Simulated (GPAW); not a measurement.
## Energy-loss spectra of AlAs at finite momentum

What would EELS show for AlAs at finite q?

Program: GPAW 26.7.0. Level of theory: DFT, LDA, plane-wave PAW (GPAW data sets), scalar-relativistic, RPA, finite momentum transfer. Results are calculated unless marked as measured.

## 1. Starting point

Symmetry: F-43m, No. 216, cubic system. Conventional cell: a = 5.661 Å, b = 5.661 Å, c = 5.661 Å, α = 90.00°, β = 90.00°, γ = 90.00°. Nearest to As lie 4 Al at 2.45 Å. Nearest to Al lie 4 As at 2.45 Å. Farther neighbours are not listed.

Coordinates:

```cif
data_structure
_symmetry_space_group_name_H-M 'F-43m'
_symmetry_Int_Tables_number 216
_cell_length_a 5.6608
_cell_length_b 5.6608
_cell_length_c 5.6608
_cell_angle_alpha 90.000
_cell_angle_beta 90.000
_cell_angle_gamma 90.000
_cell_volume 181.40
loop_
_atom_site_label
_atom_site_type_symbol
_atom_site_symmetry_multiplicity
_atom_site_Wyckoff_symbol
_atom_site_fract_x
_atom_site_fract_y
_atom_site_fract_z
_atom_site_occupancy
As1 As 4 c 0.25000 0.25000 0.25000 1
Al1 Al 4 a 0.00000 0.00000 0.00000 1
```

## 2. Bands for the response

The response needs many more empty bands than the density does.

This step: DFT, LDA, plane-wave PAW (GPAW data sets), scalar-relativistic, bands at fixed density (GPAW 26.7.0).

nscf.py reads:

```python
from ase.dft.bandgap import bandgap
from gpaw import GPAW, FermiDirac

calc = GPAW('gs.gpw').fixed_density(kpts={'size': (11, 11, 11), 'gamma': True}, nbands=45, convergence={'bands': 39},
                                    occupations=FermiDirac(0.001), txt='nscf.txt')
print('gap (eV)', bandgap(calc, output=None)[0])
print('direct gap (eV)', bandgap(calc, direct=True, output=None)[0])
print('top band over the Fermi level (eV)', min(calc.get_eigenvalues(kpt=k)[38] for k in range(len(calc.get_ibz_k_points()))) - calc.get_fermi_level())
calc.write('full.gpw', mode='all')
```

Run with:

```bash
OMP_NUM_THREADS=1 python nscf.py
```

Numbers of over 12 decimals in the logs are rounded to 6 here.

Log:

```text
Diagonalizing LCAO Hamiltonian
Converting LCAO to pw mode
convergence criteria:
- Maximum integral of absolute [eigenst]ate change: 4e-08 eV^2 / valence electron
maximum number of iterations: 150

SCF iterations
|iter     |      energy | eigst |  dens |
|iter:   1||             | +4.07 |       |
|iter:   2||             | +2.72 |       |
|iter:   3||             | +1.71 |       |
[...]
|iter:  15||             | -6.84 |       |
|iter:  16||             | -7.12 |       |
|iter:  17||             | -7.56c|       |
SCF steps: 17
  __  _  _
 | _ |_)|_||  |
 |__||  | ||/\| - 26.7.0

Versions:
  Python: 3.12.14
  ASE:    3.29.0
  Numpy:  2.5.5
  Scipy:  1.18.1
  Libxc:  7.0.0

Input parameters:
  mode=PW(ecut=500.0),
  convergence={'bands': 39},
  gpts=array([21, 21, 21]),
  kpts=MonkhorstPack(size=(11, 11, 11), gamma=True),
  maxiter=150,
  nbands=45,
  occupations=Occupations(name='fermi-dirac', width=0.001, fixmagmom=False),
  parallel={},
  xc=XC(name='LDA')

--- standard output ---
gap (eV) 1.387249
direct gap (eV) 1.868912
top band over the Fermi level (eV) 38.930091
```

Run time: 2.4 min. Hardware: 1 thread of Arm Neoverse N1, shared host; peak memory 0.19 GiB.

This step gave:

* gap on the k-mesh: 1.387 eV
* direct gap on the mesh: 1.869 eV

## 3. Loss at finite momentum

At finite momentum transfer the loss function −Im 1/ε shows plasmons and single-particle transitions.

This step: DFT, LDA, plane-wave PAW (GPAW data sets), scalar-relativistic, RPA, finite momentum transfer (GPAW 26.7.0).

eels.py reads:

```python
import numpy as np
from gpaw.response.df import DielectricFunction

df = DielectricFunction('full.gpw', frequencies={'type': 'nonlinear', 'domega0': 0.03, 'omega2': 8},
                        ecut=50,
                        eta=0.15,
                        nbands=39,
                        txt='df.txt')
for i, q_c in enumerate([[0.0909090909, 0.0000000000, 0.0000000000], [0.1818181818, 0.0000000000, 0.0000000000], [0.2727272727, 0.0000000000, 0.0000000000], [0.3636363636, 0.0000000000, 0.0000000000], [0.4545454545, 0.0000000000, 0.0000000000]]):
    df.get_eels_spectrum(xc='RPA', q_c=np.array(q_c), filename=f'eels_{i}.csv')
```

Run with:

```bash
OMP_NUM_THREADS=1 python eels.py
```

Log:

```text
Using integrator: PointIntegrator
NonLinearFrequencyDescriptor(from 0.000 to 55.685 eV, 479 points)
Nonperiodic BCs:  [False False False]
Using integrator: PointIntegrator
NonLinearFrequencyDescriptor(from 0.000 to 55.685 eV, 479 points)
Nonperiodic BCs:  [False False False]

Calculating chi0 body with:
    Ground state adapter containing:
    Number of spins: 1
    Number of kpoints: 1331
    Number of irreducible kpoints: 56
    Number of completely occupied states: 4
    Number of partially occupied states: 4

    Linear response parametrization:
    q_c: [0.0909090909, 0.0, 0.0]
    Number of frequency points: 479
    Planewave cutoff: 50.0
    Number of bands: 39
    Number of planewaves: 36
    Broadening (eta): 0.15

Integrating chi0 body.

Symmetries of q_c:
    Direct symmetries (Uq -> q): 6
    Indirect symmetries (TUq -> q): 0
In total 6 allowed symmetries.

286 groups of equivalent kpoints. 78.512397% reduction.

Integral kind: spectral function
```

Elapsed: 1.7 min, on 1 thread; peak memory 0.23 GiB.

This step gave:

| Quantity | Value |
| --- | --- |
| centre of weight of the strongest loss peak in the window | 15.86 eV |

The momentum lies along (-0.58, 0.58, 0.58). Table of loss function −Im 1/ε(q,E) by energy loss; read off at these points:

```tsv
energy loss (eV)	q = 0.17 Å⁻¹	q = 0.35 Å⁻¹	q = 0.52 Å⁻¹	q = 0.70 Å⁻¹	q = 0.87 Å⁻¹
0.0	0	0	0	0	0
1.0	0.00165	0.00146	0.00129	0.00113	9.9e-4
2.0	0.00396	0.00331	0.00293	0.00264	0.00240
3.0	0.0150	0.00945	0.00984	0.00847	0.00791
4.0	0.0412	0.0370	0.0274	0.0183	0.0173
5.0	0.0787	0.0663	0.0476	0.0419	0.0397
6.0	0.0961	0.0833	0.0793	0.0635	0.0516
7.0	0.141	0.135	0.113	0.0962	0.0869
8.0	0.217	0.194	0.141	0.143	0.153
9.0	0.245	0.227	0.249	0.204	0.181
10.0	0.297	0.336	0.244	0.211	0.197
11.0	0.405	0.365	0.364	0.317	0.285
12.0	0.551	0.554	0.567	0.433	0.471
13.0	0.962	0.905	0.843	0.753	0.617
14.0	1.99	1.62	1.29	1.01	0.788
15.0	2.94	2.45	1.89	1.27	0.873
15.8	3.31	2.99	2.18	1.49	0.984
16.0	3.24	2.82	2.28	1.51	1.06
17.0	2.69	3.01	2.82	2.11	1.46
17.5	2.23	2.27	2.47	2.38	1.60
18.0	1.76	1.93	2.15	2.13	1.67
19.0	1.32	1.48	1.68	2.05	1.81
20.0	0.898	1.08	1.34	1.65	1.97
21.0	0.613	0.720	0.977	1.27	1.70
22.0	0.488	0.552	0.715	0.999	1.39
23.0	0.382	0.470	0.589	0.729	0.902
24.0	0.338	0.404	0.471	0.554	0.674
25.0	0.364	0.369	0.372	0.398	0.499
26.0	0.315	0.295	0.306	0.336	0.393
27.0	0.236	0.217	0.210	0.224	0.279
28.0	0.209	0.183	0.165	0.165	0.193
29.0	0.150	0.141	0.126	0.142	0.171
30.0	0.115	0.112	0.118	0.117	0.144
31.0	0.0769	0.0756	0.0884	0.103	0.113
32.0	0.0662	0.0646	0.0727	0.0858	0.103
33.0	0.0607	0.0663	0.0687	0.0701	0.0853
34.0	0.0581	0.0634	0.0681	0.0712	0.0840
35.0	0.0554	0.0590	0.0591	0.0634	0.0668
36.0	0.0410	0.0449	0.0516	0.0563	0.0665
```

The loss function −Im 1/ε(q,E) (q = 0.17 Å⁻¹) has its highest peak at 15.8 eV.

## 4. Outcome

```yaml
centre_of_weight_of_the_strongest_loss_peak_in_the_window: 15.9 eV
```

**Reading.** At q = 0.17 Å⁻¹ the loss function has distinct maxima near 15.8 eV. Loss at finite momentum: the centre of weight of the main loss peak, taken over the points above half height, moves from 15.9 eV at q = 0.17 Å⁻¹ to 19.4 eV at 0.87 Å⁻¹. Heights and fine structure depend on the k-mesh and the broadening typed. The window ends at 36 eV, and stronger loss can lie above it. Excitons are missing, and the LDA gap sets the onset of loss too low as a rule.

[Machine, clock and banner lines and Python warnings are left out of the logs.]

[Logs are printed without paths, hosts, clocks, repeated set-up lines and the standing remarks that a program may print on its own settings, such as how far it seeks lower states.]

[Hosts, paths, dates, database ids (printed as entryN), source tags and the programs' standing remarks are cut or masked in the printed files.]
